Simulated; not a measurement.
## Angle-resolved view of monolayer T-SiTe2

Wanted: the bands by layer, the work function or ionisation potential, and valence spectra of monolayer T-SiTe2.

Method: DFT, r2SCAN, plane-wave PAW, default files, scalar-relativistic, in the first sound run; inputs show where later runs differ.

## 1. Set-up

The cell holds 3 atoms: 2 Te and 1 Si. Cell: a = 4.280 Å, b = 4.280 Å, c = 18.556 Å, α = 90.0°, β = 90.0°, γ = 120.0°. It derives from SiTe2. How the cell was made: sheets cut from a layered crystal; 1 sheet. Regions: L1, 1 atom (1 Te); L2, 1 atom (1 Si); L3, 1 atom (1 Te). Vacuum lies along c.

## 2. Relaxing the atoms

The cut or typed positions aren't at rest, and spectra shift with geometry, so the relaxation comes first. A dispersion term is on.

input.yaml reads:

```yaml
crystal:
  lattice:
    - [4.28, 0.0, 0.0]
    - [-2.14, 3.706588728, 0.0]
    - [0.0, 0.0, 18.5563]
  atoms:
    - { symbol: Te, position: [0.333333333, 0.666666667, 0.595824599] }
    - { symbol: Si, position: [0.0, 0.0, 0.5] }
    - { symbol: Te, position: [0.666666667, 0.333333333, 0.404175401] }
kpoints:
  mp_grid: { grid: [6, 6, 1] }
scf:
  occupations: { method: fermi_dirac, width: 0.02 }
  n_extra_bands: 8
hamiltonian:
  xc: r2scan
  pseudopotentials: { kind: paw }
  dispersion: d3bj
output:
  forces: true
  write_potential: true
  volumetric_format: []
relax:
  f_tol: 0.03
  max_steps: 45
```

Started as:

```console
$ dft run input.yaml --threads 2 --pin off --max-ram 4096MiB --backend cpu --events-out ev --progress --plain --runs-dir out
```

Numbers of over 12 decimals in the logs are rounded to 6 here.

The log of the run:

```text
Warning: the engine holds no damping parameters fitted to this dispersion correction and functional, so the run takes those fitted to r2scan beside the three-body term, which d3bj leaves out (hamiltonian.dispersion, under Limitations)
scf.n_extra_bands = 8 over 18 filled bands (N_el = 36.0): the run solves 26 bands
Engine: dft, aarch64-unknown-linux-gnu
Pseudopotentials: kind: paw
Pseudopotential: Te, paw, valence charge 16, recommended cutoff 500 eV (meta_gga), Te.paw
Pseudopotential: Si, paw, valence charge 4, recommended cutoff 500 eV (meta_gga), Si.paw
Functional definition: r2SCAN
  parameter k0 = 0.174
  parameter k1 = 0.065
  parameter a1 = 4.9479
  exchange = r2scan_x(k0 = k0, k1 = k1, a1 = a1)
  correlation = r2scan_c
Crystal: 3 atoms, lattice volume = 294.381 Å³
Basis set: ecut = 500 eV, 7489 PW (Γ), exchange–correlation on 128×128×576 points (64 copies of the dense FFT grid, shifted against one another)
Bands: 26, of which v1, the nominal top of the filled ones, is band 18 counted from 1 (17 counted from 0)
Symmetry: 12 space group operations
Space group: P-3m1 (ITA 164), of the structure as read, at distance tolerance 6.7e-5 Å
k-points: 7 of 36
Non-local potential: Te, projectors of the file, l = 0: 2, l = 1: 2, l = 2: 2, l = 3: 2
Non-local potential: Si, projectors of the file, l = 0: 2, l = 1: 2, l = 2: 2
PAW form: soft (Blöchl's): semilocal exchange-correlation on the pseudo side does not see the compensation charge
PAW frozen core: Te, regenerated for the run's functional (the file was generated under x = pbe(κ = 0.804, μ = 0.219515), c = pbe(β = 0.066725))
PAW frozen core: Si, regenerated for the run's functional (the file was generated under x = pbe(κ = 0.804, μ = 0.219515), c = pbe(β = 0.066725))
PAW one-centre angular grid: Te, 590 points (default); XC on 160 Gauss nodes
PAW one-centre angular grid: Si, 302 points (default); XC on 160 Gauss nodes
Initial density: superposition of atomic densities (neutral atoms: chi_scale 0, normalization atom), corrected by the library's trained network
Initial wavefunctions: pseudopotential atomic-orbital guess
Functional: x = r2scan, c = r2scan; τ floored in thin density (d = 2e-4 eV/Å³)
SCF iter   1: F=—  HF=-14627.499381 eV  |F-HF|=—  |Δ(HF+E_count)|=         —  Δρ=3.40e-3  dr2=1.04e-1  dr2_τ=1.96e-3  ethr=1.77e-3  ⟨swp⟩=9.3  Hψ=1037  notcnv=0
preconditioner: auto → LDOS  [insulator: Δε(μ)=0.156 eV  Ē_g=9.254 eV  σ=0.020 eV  W_gap=0.51  n_scr=40 (ndim 8)  ℏωp=8.7 eV  f_vac=0.600  D(μ)=4.27/eV (n_scr^D=8)  ε∞_Penn≈1.9  β→1.0]
SCF iter   2: F=—  HF=-14627.491958 eV  |F-HF|=—  |Δ(HF+E_count)|=   7.42e-3  Δρ=2.11e-3  dr2=4.34e-2  dr2_τ=4.22e-4  ethr=2.89e-4  ⟨swp⟩=3.1  Hψ=352  notcnv=0  defer=19
SCF iter   3: F=—  HF=-14627.487723 eV  |F-HF|=—  |Δ(HF+E_count)|=   4.24e-3  Δρ=3.28e-4  dr2=3.69e-4  dr2_τ=7.57e-6  ethr=1.20e-4  ⟨swp⟩=3.1  Hψ=261  notcnv=0  defer=19
SCF iter   4: F=—  HF=-14627.488109 eV  |F-HF|=—  |Δ(HF+E_count)|=   3.86e-4  Δρ=1.04e-4  dr2=3.94e-5  dr2_τ=8.36e-7  ethr=1.02e-6  ⟨swp⟩=3.1  Hψ=351  notcnv=0  defer=19
iter 5 did not close the SCF: its close was put off for the readings that it lacked (scf_convergence_deferred on its scf_iter line)
SCF iter   5: F=-14627.488127 eV  HF=-14627.488129 eV  |F-HF|=2.23e-6  |Δ(HF+E_count)|=   2.04e-5  Δρ=4.25e-5  dr2=6.59e-6  dr2_τ=2.04e-7  ethr=1.10e-7  ⟨swp⟩=2.0  Hψ=297  notcnv=0  defer=19
SCF iter   6: F=-14627.488130 eV  HF=-14627.488130 eV  |F-HF|=1.90e-7  |Δ(HF+E_count)|=   7.77e-7  Δρ=1.04e-5  dr2=3.19e-7  dr2_τ=8.49e-9  ethr=1.83e-8  ⟨swp⟩=8.7  Hψ=1174  notcnv=0
SCF 1 converged in 6 iterations: F = -14627.488130 eV  dr2 = 3.19e-7
  greatest PAW one-centre occupation: 0.997 electrons in one spin orbital (limit 2), on the Te atom at site 2 (counted from 0), in its partial waves of l = 2
relax step   1: F+E_penalty+E_count = -14627.48813045 eV  Δ(F+E_penalty+E_count) = +0.000e0 eV  max|allowed force component| = 1.598e0 eV/Å  Δτ_max = 0.0000 Å  (6 SCF iters, dr2 threshold 2.25e-5 eV, accepted)
Initial density: handed on by an earlier stage of this run
Initial wavefunctions: those handed on with the density
iter 1 solved again at ethr=1.15e-4 eV; its pass at ethr=3.10e-3 eV (dr2=4.15e-2 eV) is discarded
SCF iter   1: F=—  HF=-14627.247565 eV  |F-HF|=—  |Δ(HF+E_count)|=         —  Δρ=3.51e-3  dr2=4.26e-2  dr2_τ=6.03e-1  ethr=1.15e-4  ⟨swp⟩=2.0  Hψ=1022  notcnv=0  defer=12
preconditioner: auto → LDOS  [insulator: Δε(μ)=0.341 eV  Ē_g=9.418 eV  σ=0.020 eV  W_gap=0.75  n_scr=40 (ndim 8)  ℏωp=8.7 eV  f_vac=0.624  D(μ)=6.67/eV (n_scr^D=52)  ε∞_Penn≈1.8  β→1.0]
SCF iter   2: F=—  HF=-14627.893810 eV  |F-HF|=—  |Δ(HF+E_count)|=   6.46e-1  Δρ=2.17e-3  dr2=2.16e-2  dr2_τ=1.65e-4  ethr=1.15e-4  ⟨swp⟩=4.1  Hψ=396  notcnv=0  defer=12
SCF iter   3: F=—  HF=-14627.890533 eV  |F-HF|=—  |Δ(HF+E_count)|=   3.28e-3  Δρ=6.95e-4  dr2=1.75e-3  dr2_τ=5.30e-5  ethr=6.01e-5  ⟨swp⟩=4.1  Hψ=393  notcnv=0  defer=22
SCF iter   4: F=—  HF=-14627.891674 eV  |F-HF|=—  |Δ(HF+E_count)|=   1.14e-3  Δρ=4.63e-4  dr2=6.18e-4  dr2_τ=1.95e-5  ethr=4.87e-6  ⟨swp⟩=2.1  Hψ=322  notcnv=0  defer=22
SCF iter   5: F=—  HF=-14627.891597 eV  |F-HF|=—  |Δ(HF+E_count)|=   7.62e-5  Δρ=1.70e-4  dr2=1.56e-4  dr2_τ=2.23e-6  ethr=1.72e-6  ⟨swp⟩=2.0  Hψ=313  notcnv=0  defer=22
SCF iter   6: F=-14627.891589 eV  HF=-14627.891593 eV  |F-HF|=3.43e-6  |Δ(HF+E_count)|=   4.59e-6  Δρ=3.94e-5  dr2=7.34e-6  dr2_τ=2.74e-8  ethr=2.78e-7  ⟨swp⟩=9.9  Hψ=1292  notcnv=0
SCF 2 converged in 6 iterations: F = -14627.891589 eV  dr2 = 7.34e-6
relax step   2: F+E_penalty+E_count = -14627.89158939 eV  Δ(F+E_penalty+E_count) = -4.035e-1 eV  max|allowed force component| = 5.692e-1 eV/Å  Δτ_max = 0.1950 Å  (6 SCF iters, dr2 threshold 1.00e-4 eV, accepted)
SCF iter   1: F=—  HF=-14627.773071 eV  |F-HF|=—  |Δ(HF+E_count)|=         —  Δρ=1.99e-3  dr2=1.02e-2  dr2_τ=2.21e-1  ethr=4.13e-4  ⟨swp⟩=6.4  Hψ=685  notcnv=0  defer=20
preconditioner: auto → LDOS  [insulator: Δε(μ)=0.097 eV  Ē_g=9.699 eV  σ=0.020 eV  W_gap=0.82  n_scr=40 (ndim 8)  ℏωp=8.7 eV  f_vac=0.635  D(μ)=1.72/eV (n_scr^D=6)  ε∞_Penn≈1.8  β→1.0]
SCF iter   2: F=—  HF=-14627.985568 eV  |F-HF|=—  |Δ(HF+E_count)|=   2.12e-1  Δρ=6.14e-4  dr2=1.16e-3  dr2_τ=1.90e-5  ethr=2.82e-5  ⟨swp⟩=4.4  Hψ=513  notcnv=0  defer=24
SCF iter   3: F=—  HF=-14627.986131 eV  |F-HF|=—  |Δ(HF+E_count)|=   5.62e-4  Δρ=1.66e-4  dr2=8.23e-5  dr2_τ=2.81e-6  ethr=3.22e-6  ⟨swp⟩=3.1  Hψ=320  notcnv=0  defer=24
SCF iter   4: F=-14627.986135 eV  HF=-14627.986143 eV  |F-HF|=7.62e-6  |Δ(HF+E_count)|=   1.19e-5  Δρ=5.68e-5  dr2=1.24e-5  dr2_τ=2.26e-7  ethr=5.62e-8  ⟨swp⟩=12.1  Hψ=1591  notcnv=0
SCF 3 converged in 4 iterations: F = -14627.986135 eV  dr2 = 1.24e-5
relax step   3: F+E_penalty+E_count = -14627.98613508 eV  Δ(F+E_penalty+E_count) = -9.455e-2 eV  max|allowed force component| = 1.586e-1 eV/Å  Δτ_max = 0.1151 Å  (4 SCF iters, dr2 threshold 2.02e-5 eV, accepted)
[...]
relax step   4: F+E_penalty+E_count = -14627.99196208 eV  Δ(F+E_penalty+E_count) = -5.827e-3 eV  max|allowed force component| = 1.766e-2 eV/Å  Δτ_max = 0.0468 Å  (5 SCF iters, dr2 threshold 1.95e-6 eV, accepted)
iter 1 solved again at ethr=1.24e-9 eV; its pass at ethr=3.10e-3 eV (dr2=4.47e-7 eV) is discarded
SCF iter   1: F=—  HF=-14627.991962 eV  |F-HF|=—  |Δ(HF+E_count)|=         —  Δρ=1.20e-5  dr2=4.46e-7  dr2_τ=2.23e-8  ethr=1.24e-9  ⟨swp⟩=1.0  Hψ=534  notcnv=0  defer=25
preconditioner: auto → LDOS  [insulator: Δε(μ)=0.205 eV  Ē_g=9.862 eV  σ=0.020 eV  W_gap=0.78  n_scr=40 (ndim 8)  ℏωp=8.7 eV  f_vac=0.639  D(μ)=2.43/eV (n_scr^D=6)  ε∞_Penn≈1.8  β→1.0]
SCF iter   2: F=—  HF=-14627.991962 eV  |F-HF|=—  |Δ(HF+E_count)|=   5.20e-7  Δρ=5.45e-6  dr2=2.28e-7  dr2_τ=2.28e-9  ethr=1.24e-9  ⟨swp⟩=2.0  Hψ=284  notcnv=0  defer=25
SCF iter   3: F=-14627.991962 eV  HF=-14627.991962 eV  |F-HF|=1.09e-8  |Δ(HF+E_count)|=   3.89e-8  Δρ=1.87e-6  dr2=1.38e-8  dr2_τ=3.75e-10  ethr=2.78e-10  ⟨swp⟩=7.6  Hψ=1125  notcnv=0
SCF 5 converged in 3 iterations: F = -14627.991962 eV  dr2 = 1.38e-8
relax step   5: F+E_penalty+E_count = -14627.99196232 eV  Δ(F+E_penalty+E_count) = -2.484e-7 eV  max|allowed force component| = 1.775e-2 eV/Å  Δτ_max = 0.0000 Å  (3 SCF iters, accepted)
NSCF: frozen V_eff on 7 k-points
the band table was solved once a step of the walk had ended and its energy, with any forces and stress, was formed, with the checks that follow a solve (1414 applications of the Hamiltonian). They found nothing against the state; the energy, forces and stress were not computed again (output.eigenvalues in the input reference)
iter 1 solved again at ethr=3.83e-11 eV; its pass at ethr=3.10e-3 eV (dr2=1.38e-8 eV) is discarded
SCF iter   1: F=—  HF=-14627.991962 eV  |F-HF|=—  |Δ(HF+E_count)|=         —  Δρ=1.87e-6  dr2=1.38e-8  dr2_τ=3.75e-10  ethr=3.83e-11  ⟨swp⟩=1.0  Hψ=659  notcnv=0
preconditioner: auto → LDOS  [insulator: Δε(μ)=0.205 eV  Ē_g=9.858 eV  σ=0.020 eV  W_gap=0.78  n_scr=40 (ndim 8)  ℏωp=8.7 eV  f_vac=0.639  D(μ)=2.43/eV (n_scr^D=6)  ε∞_Penn≈1.8  β→1.0]
SCF iter   2: F=-14627.991962 eV  HF=-14627.991962 eV  |F-HF|=7.07e-9  |Δ(HF+E_count)|=   1.50e-8  Δρ=1.34e-6  dr2=1.17e-8  dr2_τ=1.76e-10  ethr=3.83e-11  ⟨swp⟩=9.0  Hψ=976  notcnv=0
SCF 6 converged in 2 iterations: F = -14627.991962 eV  dr2 = 1.17e-8
NSCF: frozen V_eff on 7 k-points
the band table was solved once a step of the walk had ended and its energy, with any forces and stress, was formed, with the checks that follow a solve (1140 applications of the Hamiltonian). They found nothing against the state; the energy, forces and stress were not computed again (output.eigenvalues in the input reference)
WARN: The output density's exchange-correlation potential varies sharply where the density is thin. Do not read a vacuum level from v_tot or v_xc, or from such a field of the output density. On a cell that repeats whose density bears no net charge and no dipole along the vacuum's axis use v_es (v_loc + v_h of the components); under efield.dipole_correction with no amplitude use v_es + v_field, which holds any externa [...]
SCF converged after 2 iterations
Free energy (F): -14627.991962 eV
Harris-Foulkes:  -14627.991962 eV  (|F-HF|=7.07e-9)
Internal energy: -14627.988390 eV  (E = F + TS)
E sigma→0 (E₀):  -14627.990176 eV
Entropy (-TS):   -0.003572 eV (-1.191 meV/atom)
Fermi energy:    -1.799927 eV
--- Per-component energies (eV) ---
  E_band       = -880.648984
  E_kinetic    = 396.024773
  E_local      = -15061.618171  (includes V_loc(G=0)·N_el)
  E_nonlocal   = -598.187030
  E_hartree    = 7710.765761
  E_xc         = -278.432308
  E_vxc        = -269.100614  (∫ρ·V_xc dr)
  E_paw        = -9891.955983  (= ΣΔE_a)
  E_vpaw       = -785.323940  (= ΣTr[D̂ρ^β])
  E_aug_tail   = -0.000070  (compensation charges beyond the density's cutoff)
  E_vtau       = 16.031617  (kinetic-family band-sum trace: ∫τ·v_τ [+ j·A + Jᵃ·Aᵃ] dr)
  E_ewald      = 3095.219918
  E_disp       = -0.298559  (pairwise vdW)
  E_core_change = 0.493278  (= ΣΔE_core)
  E_smearing   = -0.003572  (= −TS)
  E_closure    = 0.000000  (closes the sum)
  Σ components = -14627.991962   (vs F -14627.991962, Δ=0.00e0)
--- Forces (eV/Å), atoms counted from 1 ---
  atom   1  Te     0.00000000     0.00000000     0.01774280
  atom   2  Si     0.00000000    -0.00000000     0.00000000
  atom   3  Te     0.00000000     0.00000000    -0.01774280
  max |Σ_I F_I| component: 5.26e-31 eV/Å
--- Band table (eV; the first three rows and the last of 7) ---
  k-point 0: bands = [... 14 lower, -3.1871, -2.6056, -2.6056, -1.9909, -1.8257, -0.0049, 1.3069, 1.3069, ... 4 higher]
  k-point 1: bands = [... 14 lower, -3.9426, -3.3118, -2.1404, -2.0153, -0.7479, 0.7653, 1.6405, 1.7202, ... 4 higher]
  k-point 2: bands = [... 14 lower, -4.6575, -3.7381, -2.2306, -2.1082, -1.2181, 1.5478, 2.5640, 3.0651, ... 4 higher]
  k-point 6: bands = [... 14 lower, -5.5111, -4.9132, -2.1181, -2.1181, -0.2801, 2.6494, 2.6494, 3.3274, ... 4 higher]
--- Relaxed structure (5 steps of the walk, 5 accepted, 0 SCFs on fresh bases) ---
  F+E_penalty+E_count = -14627.99196232 eV   max|allowed force component| = 1.775e-2 eV/Å
  atoms:
    - { symbol: Te, position: [0.333333, 0.666667, 0.576590] }
    - { symbol: Si, position: [0, 0, 0.500000] }
    - { symbol: Te, position: [0.666667, 0.333333, 0.423410] }
```

Run time: 24 s. Hardware: 2 threads of Arm Neoverse V2, shared host; peak memory 1.1 GiB.

The steps of the relaxation:

| step | energy less that of the first step (eV) | largest force component (eV/Å) |
| --- | --- | --- |
| 1 | 0.0000 | 1.5979 |
| 2 | -0.4035 | 0.5692 |
| 3 | -0.4980 | 0.1586 |
| 4 | -0.5038 | 0.0177 |
| 5 | -0.5038 | 0.0177 |

Forces are held to the 12 operations that the run works with; a distortion that breaks them can't arise in this run.

The atoms that moved most (Å):

| atom | dx | dy | dz | length |
| --- | --- | --- | --- | --- |
| Te1 | 0.000 | 0.000 | -0.357 | 0.357 |
| Te3 | 0.000 | 0.000 | 0.357 | 0.357 |

Final coordinates:

```xyz
3
Lattice="4.2800 0.0000 0.0000 -2.1400 3.7066 0.0000 0.0000 0.0000 18.5563" Properties=species:S:1:pos:R:3
Te    0.0000    2.4711   10.6994
Si    0.0000    0.0000    9.2781
Te    2.1400    1.2355    7.8569
```

Numbers from this step:

```
free energy             : -14627.9920 eV
energy at zero smearing : -14627.9902 eV
smearing term TS        : 0.003572 eV
Fermi energy            : -1.800 eV
symmetry operations     : 12
```

The relaxation ends 168 meV an atom lower, with a largest force component of 0.018 eV/Å.

## 3. Bands by layer

The main run: bands along the zone's path, the projected DOS and the planar potential.

input.yaml reads:

```yaml
crystal:
  lattice:
    - [4.2799999999, 0.0, 0.0]
    - [-2.1399999999, 3.7065887281, 0.0]
    - [0.0, 0.0, 18.5563]
  atoms:
    - { symbol: Te, position: [0.3333333333, 0.6666666667, 0.5765897762] }
    - { symbol: Si, position: [0.0, 0.0, 0.5] }
    - { symbol: Te, position: [0.6666666667, 0.3333333333, 0.4234102238] }
kpoints:
  mp_grid: { grid: [6, 6, 1] }
scf:
  occupations: { method: fermi_dirac, width: 0.02 }
  n_extra_bands: 8
hamiltonian:
  xc: r2scan
  pseudopotentials: { kind: paw }
output:
  forces: true
  write_potential: true
  volumetric_format: []
  efg: { contact_densities: true }
  dos:
    projected: true
    de: 0.05
    e_range: [-30, 12]
    method: { smearing: { sigma: 0.12, scheme: gaussian } }
  eigenstates:
    kpoints:
      - [0.33333333, 0.33333333, 0.0]
      - [0.31666667, 0.31666667, 0.0]
      - [0.3, 0.3, 0.0]
      - [0.28333333, 0.28333333, 0.0]
      - [0.26666667, 0.26666667, 0.0]
      - [0.25, 0.25, 0.0]
      # [... 40 more points ...]
      - [0.36666667, 0.26666667, 0.0]
      - [0.35, 0.3, 0.0]
    e_range: [-8.0, 6.0]
    unfold:
      supercell_matrix: [[1, 0, 0], [0, 1, 0], [0, 0, 1]]
      layers:
        axis: 3
        edges: [0.188615, 0.428132, 0.452088, 0.547912, 0.571868, 0.811385]
```

The log of the run:

```text
[...]
Te: output.efg is read without spin–orbit coupling, which moves field gradients at and beside such atoms by some per cent and up to a factor of two; PAW files take it under magnetization.noncollinear and magnetization.spin_orbit
[...]
Crystal: 3 atoms, lattice volume = 294.381 Å³
Basis set: ecut = 500 eV, 7489 PW (Γ), exchange–correlation on 128×128×576 points (64 copies of the dense FFT grid, shifted against one another)
Bands: 26, of which v1, the nominal top of the filled ones, is band 18 counted from 1 (17 counted from 0)
Symmetry: 12 space group operations
[...]
k-points: 7 of 36
[...]
SCF iter   1: F=—  HF=-14627.698033 eV  |F-HF|=—  |Δ(HF+E_count)|=         —  Δρ=3.68e-3  dr2=1.28e-1  dr2_τ=3.29e-3  ethr=1.77e-3  ⟨swp⟩=10.0  Hψ=1102  notcnv=0
[...]
SCF iter   7: F=-14627.693404 eV  HF=-14627.693404 eV  |F-HF|=1.58e-8  |Δ(HF+E_count)|=   5.49e-7  Δρ=2.03e-6  dr2=2.03e-8  dr2_τ=2.78e-10  ethr=2.78e-10  ⟨swp⟩=19.1  Hψ=1573  notcnv=0
SCF 1 converged in 7 iterations: F = -14627.693404 eV  dr2 = 2.03e-8
[...]
NSCF: frozen V_eff on 48 k-points
[...]
SCF converged after 7 iterations
Free energy (F): -14627.693404 eV
[...]
Internal energy: -14627.689832 eV  (E = F + TS)
E sigma→0 (E₀):  -14627.691618 eV
Entropy (-TS):   -0.003572 eV (-1.191 meV/atom)
Fermi energy:    -1.799632 eV
[...]
--- Forces (eV/Å), atoms counted from 1 ---
  atom   1  Te     0.00000000    -0.00000000     0.03608763
  atom   2  Si     0.00000000    -0.00000000     0.00000000
  atom   3  Te    -0.00000000     0.00000000    -0.03608763
  max |Σ_I F_I| component: 6.94e-18 eV/Å
--- PAW observables at the nuclei: V_zz in 10²¹ V/m², potentials from the cell's mean, atoms counted from 1 ---
  atom   1  Te V_zz =   -40.779270   η = 0.0000   by run symmetry: allowed
            electrostatic potential = -8636.240136 V   contact ρ = 1467837.340891 e/Å³
  atom   2  Si V_zz =    -0.717690   η = 0.0000   by run symmetry: allowed
            electrostatic potential = -1346.976443 V   contact ρ = 12792.907927 e/Å³
  atom   3  Te V_zz =   -40.779270   η = 0.0000   by run symmetry: allowed
            electrostatic potential = -8636.240136 V   contact ρ = 1467837.340891 e/Å³
--- Band table (eV; the first three rows and the last of 7) ---
  k-point 0: bands = [... 14 lower, -3.1867, -2.6053, -2.6053, -1.9907, -1.8254, -0.0047, 1.3072, 1.3072, ... 4 higher]
  k-point 1: bands = [... 14 lower, -3.9422, -3.3115, -2.1401, -2.0150, -0.7476, 0.7656, 1.6408, 1.7204, ... 4 higher]
  k-point 2: bands = [... 14 lower, -4.6572, -3.7378, -2.2303, -2.1079, -1.2178, 1.5481, 2.5643, 3.0653, ... 4 higher]
  k-point 6: bands = [... 14 lower, -5.5108, -4.9129, -2.1179, -2.1179, -0.2798, 2.6496, 2.6496, 3.3277, ... 4 higher]
```

It took 19 s on 2 threads; peak memory 1.1 GiB.

This step gave:

* free energy: -14627.6934 eV
* energy at zero smearing: -14627.6916 eV
* zero of energy: Fermi level
* share of occupied states in no projected shell: 0.0099 of the occupied states in the window
* DOS at the Fermi level: 3.428 states/eV/cell

A(k,E), total over k along the path and E. Zero: Fermi level.

Values in eV⁻¹, 12 rows by 16 columns, each cell a mean:
```
2.02 1.56 1.60 1.30 0.18 0.12 0.13 0.12 0.14 0.85 1.58 1.34 0.95 1.08 1.49 2.08
0.32 0.85 0.89 1.24 1.88 1.30 1.36 1.31 1.63 1.31 0.98 0.87 0.86 0.78 0.55 0.27
0.08 0.09 0.12 0.22 0.71 1.33 0.80 1.16 1.01 0.60 0.12 0.08 0.08 0.06 0.06 0.08
0.86 0.86 0.86 0.86 0.85 0.40 0.63 0.35 0.73 0.71 0.18 0.08 0.07 0.09 0.66 0.86
0.61 0.83 0.88 0.87 0.79 1.27 1.46 1.47 0.96 0.88 1.15 1.09 1.04 1.14 0.90 0.59
1.20 0.99 0.96 1.13 1.81 2.04 2.42 2.11 1.40 1.19 1.42 1.58 1.63 1.50 1.15 1.23
0.09 0.21 0.84 0.84 0.44 1.52 1.50 1.70 1.60 1.14 0.93 0.90 0.90 0.88 0.34 0.09
1.01 1.33 0.98 1.21 1.55 0.34 0.07 0.12 0.82 1.35 1.00 0.91 0.88 0.75 0.79 0.99
1.61 1.19 0.91 0.58 0.09 0.06 0.06 0.06 0.07 0.23 0.80 0.88 0.90 1.07 1.58 1.63
0.06 0.07 0.06 0.06 0.42 0.83 0.83 0.83 0.70 0.13 0.05 0.06 0.08 0.07 0.06 0.06
0.03 0.04 0.13 0.76 0.48 0.06 0.04 0.05 0.19 0.77 0.46 0.06 0.04 0.04 0.03 0.03
0.16 0.65 0.77 0.12 0.02 0.01 0.01 0.01 0.02 0.04 0.43 0.82 0.82 0.79 0.52 0.15
```
Columns: k along the path (Å⁻¹) from 0 to 2.32; rows upwards: E (eV) from -7.7 to 5.08.

A(k,E), top over k along the path and E. Zero: Fermi level.

Values in eV⁻¹, 12 rows by 16 columns, each cell a mean:
```
0.36 0.32 0.33 0.24 0.04 0.03 0.03 0.03 0.03 0.16 0.35 0.32 0.23 0.25 0.31 0.37
0.05 0.14 0.15 0.22 0.31 0.25 0.28 0.26 0.28 0.22 0.17 0.17 0.18 0.17 0.11 0.05
0.02 0.02 0.02 0.04 0.12 0.22 0.14 0.19 0.16 0.09 0.02 0.02 0.02 0.01 0.01 0.02
0.24 0.23 0.20 0.19 0.17 0.07 0.08 0.05 0.14 0.17 0.05 0.02 0.02 0.02 0.17 0.24
0.18 0.24 0.24 0.22 0.20 0.27 0.29 0.30 0.23 0.22 0.31 0.31 0.30 0.31 0.25 0.17
0.36 0.30 0.28 0.30 0.42 0.45 0.50 0.46 0.33 0.30 0.35 0.38 0.40 0.39 0.34 0.37
0.02 0.05 0.19 0.18 0.09 0.24 0.22 0.26 0.28 0.24 0.24 0.24 0.24 0.23 0.08 0.02
0.22 0.29 0.22 0.25 0.28 0.06 0.01 0.02 0.15 0.24 0.15 0.13 0.13 0.12 0.18 0.22
0.34 0.24 0.16 0.10 0.02 0.01 0.01 0.01 0.01 0.05 0.17 0.19 0.19 0.22 0.32 0.34
0.01 0.01 0.01 0.01 0.08 0.19 0.21 0.20 0.15 0.02 0.01 0.01 0.02 0.01 0.01 0.01
0.00 0.01 0.02 0.11 0.09 0.01 0.01 0.01 0.04 0.13 0.06 0.01 0.01 0.01 0.01 0.00
0.01 0.06 0.09 0.02 0.00 0.00 0.00 0.00 0.00 0.01 0.06 0.10 0.10 0.09 0.05 0.01
```
Columns: k along the path (Å⁻¹) from 0 to 2.32; rows upwards: E (eV) from -7.7 to 5.08.

(Part 1 of 3 ends here.)

[Logs are printed without paths, hosts, clocks, repeated set-up lines and the standing remarks that a program may print on its own settings, such as how far it seeks lower states.]

[Hosts, paths, dates, database ids (printed as entryN), source tags and the programs' standing remarks are cut or masked in the printed files.]

[Maps of the electrostatic potential energy from the program leave out the sawtooth potential of an applied field or a dipole correction, so their vacuum need not be flat; work functions include it.]
